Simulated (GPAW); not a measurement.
## Na2S (Fm-3m): G0W0 on several meshes in GPAW

Aim: the GW shift of Na2S (Fm-3m) against the k mesh.

Calculated with GPAW 26.7.0; PBE and many-body steps on it, plane waves.

The database entry behind the starting cell differs from later determinations by our own check (about 0.15 % long), so it need not match the best structure at ambient conditions.

## Step 1: The structure

Symmetry: Fm-3m, No. 225, cubic system. The conventional cell has a = 6.547 Å, b = 6.547 Å, c = 6.547 Å, α = 90.00°, β = 90.00°, γ = 90.00°. Nearest to Na lie 4 S at 2.83 Å. Nearest to S lie 8 Na at 2.83 Å. Farther neighbours and most contacts between anions are not listed.

As a file:

```
Na S
1.0
     0.00000    3.27350    3.27350
     3.27350    0.00000    3.27350
     3.27350    3.27350    0.00000
Na S
2 1
Direct
  0.25000 0.25000 0.25000
  0.75000 0.75000 0.75000
  0.00000 0.00000 0.00000
```

The cell and positions come from the Crystallography Open Database and are kept as given unless a step says otherwise.

## Step 2: Empty states on the mesh, 4×4×4 mesh, 332 bands

This step: GPAW 26.7.0; DFT, PBE, plane waves, PAW.

The sums over transitions need many empty states on a uniform mesh; this step solves for them.

run.py

```python
import json
import numpy as np
from gpaw.mpi import world
from gpaw import GPAW

calc = GPAW('gs.gpw').fixed_density(kpts={'size': (4, 4, 4), 'gamma': True},
    parallel={'domain': 1, 'band': 1},
    txt='nscf.txt')
calc.diagonalize_full_hamiltonian(nbands=332)
calc.write('full.gpw', mode='all')
res = {}
kpts = calc.get_ibz_k_points()
res['kpts'] = kpts
res['eigenvalues'] = [calc.get_eigenvalues(kpt=k) for k in range(len(kpts))]
res['n_electrons'] = calc.get_number_of_electrons()

if world.rank == 0:
    with open('result.json', 'w') as f:
        json.dump(res, f, default=lambda x: x.tolist())
```

Started as:

```sh
$ mpirun -n 4 gpaw python run.py
```

Numbers of over 12 decimals in the logs are rounded to 6 here.

Log:

```text
Diagonalizing LCAO Hamiltonian
Converting LCAO to pw mode
convergence criteria:
- Maximum integral of absolute [eigenst]ate change: 4e-08 eV^2 / valence electron
maximum number of iterations: 100

SCF iterations
|iter     |     time |      energy | eigst |  dens |
|iter:   1|  |             | +0.62 |       |
|iter:   2|  |             | -0.82 |       |
|iter:   3|  |             | -2.28 |       |
|iter:   4|  |             | -3.50 |       |
|iter:   5|  |             | -4.91 |       |
|iter:   6|  |             | -5.98 |       |
|iter:   7|  |             | -7.23 |       |
|iter:   8|  |             | -7.90c|       |
SCF steps: 8
  __  _  _
 | _ |_)|_||  |
 |__||  | ||/\| - 26.7.0

Input parameters:
  mode=PW(ecut=450.000000),
  convergence={'density': 1e-06, 'bands': -3},
  gpts=array([24, 24, 24]),
  kpts=MonkhorstPack(size=(4, 4, 4), gamma=True),
  maxiter=100,
  nbands=17,
  occupations=Occupations(name='fermi-dirac', width=0.001, fixmagmom=False),
  parallel={'domain': 1, 'band': 1},
  xc=XC(name='PBE')
Matrix size: 1491x1491
# Writing to full.gpw (mode='all')
  [... matrices ...]

timing:  # [seconds]
  Total: 7.148  # ━━━━━━━━━━━━━━━━━━━━━━━━━━━━━━━━━━━━━━━━━━━━━━━━━━━━━━━━━━━
```

The job ended after 10 s (4 MPI ranks of Arm Neoverse V2, shared host; peak memory 1.4 GiB).

Numbers from this step:

```yaml
gap: 2.490 eV
k_of_the_valence_top: 0, 0, 0
k_of_the_conduction_bottom: 0, 0, 0
least_direct_gap: 2.490 eV
k_points_computed: 8
lowest_point_of_the_top_converged_band_above_the_valence_top: 153.6532 eV
```

On this mesh the gap is 2.490 eV.

## Step 3: 4×4×4

Now the one-shot GW correction: screening in the RPA, then the self-energy of the levels asked for.

This step: G0W0 on PBE, plane waves, PAW.

run.py

```python
import json
import numpy as np
from gpaw.mpi import world
from gpaw.response.g0w0 import G0W0

gw = G0W0('full.gpw',
    filename='gw',
    kpts=[0],
    bands=(8, 12),
    ecut=96,
    nbands=149,
    integrate_gamma='WS',
    ppa=True)
gw.calculate()
res = {mode: {k: v for k, v in r.items() if k != 'sigma_eskwn'}
       for mode, r in gw.all_results.items()}

if world.rank == 0:
    with open('result.json', 'w') as f:
        json.dump(res, f, default=lambda x: x.tolist())
```

Started as:

```sh
$ mpirun -n 4 gpaw python run.py
```

Log:

```text
Using integrator: PointIntegrator
FrequencyGridDescriptor(from 0.000+0.000j to 0.000+27.211j eV, 2 points)
Nonperiodic BCs:  [False False False]
Using integrator: PointIntegrator
FrequencyGridDescriptor(from 0.000+0.000j to 0.000+27.211j eV, 2 points)
Nonperiodic BCs:  [False False False]
  ___  _ _ _
 |   || | | |
 | | || | | |
 |__ ||_____|
 |___|

BZ k-points: Symmetries present (total): 48

  [... matrices ...]
64 k-points: 4 x 4 x 4 Monkhorst-Pack grid + [1/8,1/8,1/8]
8 k-points in the irreducible part of the Brillouin zone
       k-points in crystal coordinates                weights
   0:     0.00000000    0.00000000    0.00000000          1/64
   1:     0.25000000    0.25000000    0.00000000          6/64
   2:     0.25000000    0.25000000    0.25000000          8/64
   3:     0.50000000    0.25000000   -0.25000000          6/64
   4:     0.50000000    0.25000000    0.25000000         12/64
   5:     0.50000000    0.50000000    0.00000000          3/64
   6:     0.50000000    0.50000000    0.25000000         24/64
   7:     0.50000000    0.50000000    0.50000000          4/64

Distributing spins, k-points and bands (1 x 1 x 4) over 4 processes
Number of blocks: 1

Quasi particle states:
k-points (IBZ indices): [0]
Band range: (8, 12)
  [... matrices ...]
Computational parameters:
Plane wave cut-off: 96 eV
Number of bands: 149
Coulomb cutoff: None
Broadening: 0.1 eV

fxc modes: GW
Kernel: RPA
Using Godby-Needs plasmon-pole approximation:
  Fitting energy: i*E0, E0 = 1.000 Hartree
Summing all q:

Calculating screened Coulomb potential
No Coulomb truncation
FrequencyGridDescriptor(from 0.000+0.000j to 0.000+27.211j eV, 2 points)
Removing empty qpoint cache files...

Calculating chi0 body with:
    Ground state adapter containing:
    Number of spins: 1
    Number of kpoints: 64
    Number of irreducible kpoints: 8
    Number of completely occupied states: 10
    Number of partially occupied states: 10
    Occupied states memory: 2.109375 M / cpu

    Linear response parametrization:
    q_c: [0.0, 0.0, 0.0]
    Number of frequency points: 2
    Planewave cutoff: 96.0
    Number of bands: 149
    Number of planewaves: 169
    Broadening (eta): 1e-06
    comm.size: 4
    kncomm.size: 4
    blockcomm.size: 1

    Memory estimate of potentially large arrays:
        chi0_wGG: 0.871613 M / cpu
Integrating chi0 body.

Symmetries of q_c:
    Direct symmetries (Uq -> q): 48
    Indirect symmetries (TUq -> q): 0
In total 48 allowed symmetries.

  [... matrices ...]
8 groups of equivalent kpoints. 87.5% reduction.

Integral kind: response function
Integrating chi0 head and wings.

Symmetries of q_c:
    Direct symmetries (Uq -> q): 48
    Indirect symmetries (TUq -> q): 0
In total 48 allowed symmetries.

  [... matrices ...]
8 groups of equivalent kpoints. 87.5% reduction.

Integral kind: response function wings

Calculating chi0 body with:
    Ground state adapter containing:
    Number of spins: 1
    Number of kpoints: 64
    Number of irreducible kpoints: 8
    Number of completely occupied states: 10
    Number of partially occupied states: 10
    Occupied states memory: 2.109375 M / cpu

    Linear response parametrization:
[... the further q-points ...]

Results:
f:      Occupation numbers
eps:     KS-eigenvalues [eV]
vxc:     KS vxc [eV]
exx:     Exact exchange [eV]
sigma:   Self-energies [eV]
dsigma:  Self-energy derivatives
Z:       Renormalization factors
qp:      QP-energies [eV]

k-point 0 (0): (0.000, 0.000, 0.000)                GW
band       f     eps     vxc     exx   sigma  dsigma       Z      qp
                                                                   GW
   8   1.000   0.267 -13.995 -17.273   1.746  -0.288   0.777  -0.922
   9   1.000   0.267 -13.995 -17.273   1.746  -0.288   0.777  -0.922
  10   0.000   2.757  -8.303  -4.961  -2.878  -0.200   0.833   3.144
  11   0.000   7.994  -9.177  -4.697  -3.457  -0.228   0.815   8.827
```

Wall time 29 s (4 MPI ranks); peak memory 1.2 GiB; 1.9 min of CPU time.

Numbers from this step:

```yaml
g0w0_gap_on_the_points_computed: 4.066 eV
least_direct_g0w0_gap_on_the_computed_points: 4.066 eV
z_at_the_valence_top: 0.7766
z_at_the_conduction_bottom: 0.8333
starting_gap_on_the_mesh: 2.490 eV
k_of_the_valence_top: 0, 0, 0
k_of_the_conduction_bottom: 0, 0, 0
```

The gap on the mesh goes from 2.49 eV to 4.07 eV, a correction of +1.58 eV.

## Step 4: Empty states on the mesh, 2×2×2 mesh, 159 bands

This step: DFT, PBE, plane waves, PAW.

run.py

```python
import json
import numpy as np
from gpaw.mpi import world
from gpaw import GPAW

calc = GPAW('gs.gpw').fixed_density(kpts={'size': (2, 2, 2), 'gamma': True},
    parallel={'domain': 1, 'band': 1},
    txt='nscf.txt')
calc.diagonalize_full_hamiltonian(nbands=159)
calc.write('full.gpw', mode='all')
res = {}
kpts = calc.get_ibz_k_points()
res['kpts'] = kpts
res['eigenvalues'] = [calc.get_eigenvalues(kpt=k) for k in range(len(kpts))]
res['n_electrons'] = calc.get_number_of_electrons()

if world.rank == 0:
    with open('result.json', 'w') as f:
        json.dump(res, f, default=lambda x: x.tolist())
```

Started as:

```sh
$ mpirun -n 3 gpaw python run.py
```

Log:

```text
Diagonalizing LCAO Hamiltonian
Converting LCAO to pw mode
convergence criteria:
- Maximum integral of absolute [eigenst]ate change: 4e-08 eV^2 / valence electron
maximum number of iterations: 100

SCF iterations
|iter     |     time |      energy | eigst |  dens |
|iter:   1|  |             | +0.52 |       |
|iter:   2|  |             | -1.19 |       |
|iter:   3|  |             | -2.59 |       |
|iter:   4|  |             | -3.70 |       |
|iter:   5|  |             | -4.70 |       |
|iter:   6|  |             | -5.73 |       |
|iter:   7|  |             | -6.77 |       |
|iter:   8|  |             | -7.78c|       |
SCF steps: 8
  __  _  _
 | _ |_)|_||  |
 |__||  | ||/\| - 26.7.0

Input parameters:
  mode=PW(ecut=450.000000),
  convergence={'density': 1e-06, 'bands': -3},
  gpts=array([24, 24, 24]),
  kpts=MonkhorstPack(size=(2, 2, 2), gamma=True),
  maxiter=100,
  nbands=17,
  occupations=Occupations(name='fermi-dirac', width=0.001, fixmagmom=False),
  parallel={'domain': 1, 'band': 1},
  xc=XC(name='PBE')
Matrix size: 1471x1471
# Writing to full.gpw (mode='all')
  [... matrices ...]

timing:  # [seconds]
  Total: 3.493  # ━━━━━━━━━━━━━━━━━━━━━━━━━━━━━━━━━━━━━━━━━━━━━━━━━━━━━━━━━━━
```

The job ended after 6.8 s (3 MPI ranks; peak memory 0.91 GiB; 20 s of CPU time).

This step gave:

```yaml
gap: 2.490 eV
k_of_the_valence_top: 0, 0, 0
k_of_the_conduction_bottom: 0, 0, 0
least_direct_gap: 2.490 eV
k_points_computed: 3
lowest_point_of_the_top_converged_band_above_the_valence_top: 89.4658 eV
```

On this mesh the gap is 2.490 eV.

## Step 5: 2×2×2

This step: G0W0 on PBE, plane waves, PAW.

run.py

```python
import json
import numpy as np
from gpaw.mpi import world
from gpaw.response.g0w0 import G0W0

gw = G0W0('full.gpw',
    filename='gw',
    kpts=[0],
    bands=(8, 12),
    ecut=96,
    nbands=149,
    integrate_gamma='WS',
    ppa=True)
gw.calculate()
res = {mode: {k: v for k, v in r.items() if k != 'sigma_eskwn'}
       for mode, r in gw.all_results.items()}

if world.rank == 0:
    with open('result.json', 'w') as f:
        json.dump(res, f, default=lambda x: x.tolist())
```

Started as:

```sh
$ mpirun -n 4 gpaw python run.py
```

Log:

```text
Using integrator: PointIntegrator
FrequencyGridDescriptor(from 0.000+0.000j to 0.000+27.211j eV, 2 points)
Nonperiodic BCs:  [False False False]
Using integrator: PointIntegrator
FrequencyGridDescriptor(from 0.000+0.000j to 0.000+27.211j eV, 2 points)
Nonperiodic BCs:  [False False False]
  ___  _ _ _
 |   || | | |
 | | || | | |
 |__ ||_____|
 |___|

BZ k-points: Symmetries present (total): 48

  [... matrices ...]
8 k-points: 2 x 2 x 2 Monkhorst-Pack grid + [1/4,1/4,1/4]
3 k-points in the irreducible part of the Brillouin zone
       k-points in crystal coordinates                weights
   0:     0.00000000    0.00000000    0.00000000          1/8
   1:     0.50000000    0.50000000    0.00000000          3/8
   2:     0.50000000    0.50000000    0.50000000          4/8

Distributing spins, k-points and bands (1 x 1 x 4) over 4 processes
Number of blocks: 1

Quasi particle states:
k-points (IBZ indices): [0]
Band range: (8, 12)
  [... matrices ...]
Computational parameters:
Plane wave cut-off: 96 eV
Number of bands: 149
Coulomb cutoff: None
Broadening: 0.1 eV

fxc modes: GW
Kernel: RPA
Using Godby-Needs plasmon-pole approximation:
  Fitting energy: i*E0, E0 = 1.000 Hartree
Summing all q:

Calculating screened Coulomb potential
No Coulomb truncation
FrequencyGridDescriptor(from 0.000+0.000j to 0.000+27.211j eV, 2 points)
Removing empty qpoint cache files...

Calculating chi0 body with:
    Ground state adapter containing:
    Number of spins: 1
    Number of kpoints: 8
    Number of irreducible kpoints: 3
    Number of completely occupied states: 10
    Number of partially occupied states: 10
    Occupied states memory: 2.109375 M / cpu

    Linear response parametrization:
    q_c: [0.0, 0.0, 0.0]
    Number of frequency points: 2
    Planewave cutoff: 96.0
    Number of bands: 149
    Number of planewaves: 169
    Broadening (eta): 1e-06
    comm.size: 4
    kncomm.size: 4
    blockcomm.size: 1

    Memory estimate of potentially large arrays:
        chi0_wGG: 0.871613 M / cpu
Integrating chi0 body.

Symmetries of q_c:
    Direct symmetries (Uq -> q): 48
    Indirect symmetries (TUq -> q): 0
In total 48 allowed symmetries.

  [... matrices ...]
3 groups of equivalent kpoints. 62.5% reduction.

Integral kind: response function
Integrating chi0 head and wings.

Symmetries of q_c:
    Direct symmetries (Uq -> q): 48
    Indirect symmetries (TUq -> q): 0
In total 48 allowed symmetries.

  [... matrices ...]
3 groups of equivalent kpoints. 62.5% reduction.

Integral kind: response function wings

Calculating chi0 body with:
    Ground state adapter containing:
    Number of spins: 1
    Number of kpoints: 8
    Number of irreducible kpoints: 3
    Number of completely occupied states: 10
    Number of partially occupied states: 10
    Occupied states memory: 2.109375 M / cpu

    Linear response parametrization:
[... the further q-points ...]

Results:
f:      Occupation numbers
eps:     KS-eigenvalues [eV]
vxc:     KS vxc [eV]
exx:     Exact exchange [eV]
sigma:   Self-energies [eV]
dsigma:  Self-energy derivatives
Z:       Renormalization factors
qp:      QP-energies [eV]

k-point 0 (0): (0.000, 0.000, 0.000)                GW
band       f     eps     vxc     exx   sigma  dsigma       Z      qp
                                                                   GW
   8   1.000   0.267 -13.995 -17.623   1.983  -0.287   0.777  -1.010
   9   1.000   0.267 -13.995 -17.623   1.983  -0.287   0.777  -1.010
  10   0.000   2.757  -8.303  -4.476  -3.292  -0.218   0.821   3.197
  11   0.000   7.994  -9.177  -4.618  -3.582  -0.220   0.820   8.794
```

The job ended after 7.1 s (4 MPI ranks; peak memory 1.1 GiB; 27 s of CPU time).

This step gave:

- G0W0 gap on the points computed: 4.207 eV
- least direct G0W0 gap on the computed points: 4.207 eV
- Z at the valence top: 0.7768
- Z at the conduction bottom: 0.8208
- starting gap on the mesh: 2.490 eV
- k of the valence top: 0, 0, 0
- k of the conduction bottom: 0, 0, 0

Against G0W0 in GPAW (4×4×4 mesh, 149 bands, screening to 96 eV, Godby-Needs plasmon pole), the gap moves by +0.141 eV.

## Step 6: The runs together

Times are wall times on 4 MPI ranks of Arm Neoverse V2, shared host, good to a factor of about two.

| run | mesh | bands | screening cutoff (eV) | DFT gap (eV) | gap on the mesh (eV) | direct (eV) | time |
| --- | --- | --- | --- | --- | --- | --- | --- |
| 4×4×4 | 4×4×4 | 149 | 96 | 2.490 | 4.066 | 4.066 | 29 s |
| 2×2×2 | 2×2×2 | 149 | 96 | 2.490 | 4.207 | 4.207 | 7.1 s |

## Step 7: What came out

```
4×4×4        : 4.066 eV
2×2×2        : 4.207 eV
known limits : not at the basis limit; coarse k mesh
```

**Reading.** 2×2×2: +0.141 eV against 4×4×4. Bands and cutoff are finite, so the gap is not at the basis limit. The miss can reach some tenths of an eV and take either sign; the mesh is an error of its own. These stock PAW sets were not made for GW. In the G0W0 runs levels were corrected at 1 k point alone, so a gap called «on the mesh» is the least over those, and an edge elsewhere would be missed.

[Paths, hosts, dates, memory and timing lines, banners, echoed tables and standing remarks are left out of the program output.]

[Logs are printed without paths, hosts, clocks, repeated set-up lines and the standing remarks that a program may print on its own settings, such as how far it seeks lower states.]

[Runs of the session that timed out or met a known fault of the program may be left out.]

[Hosts, paths, dates, database ids (printed as entryN), source tags and the programs' standing remarks are cut or masked in the printed files.]
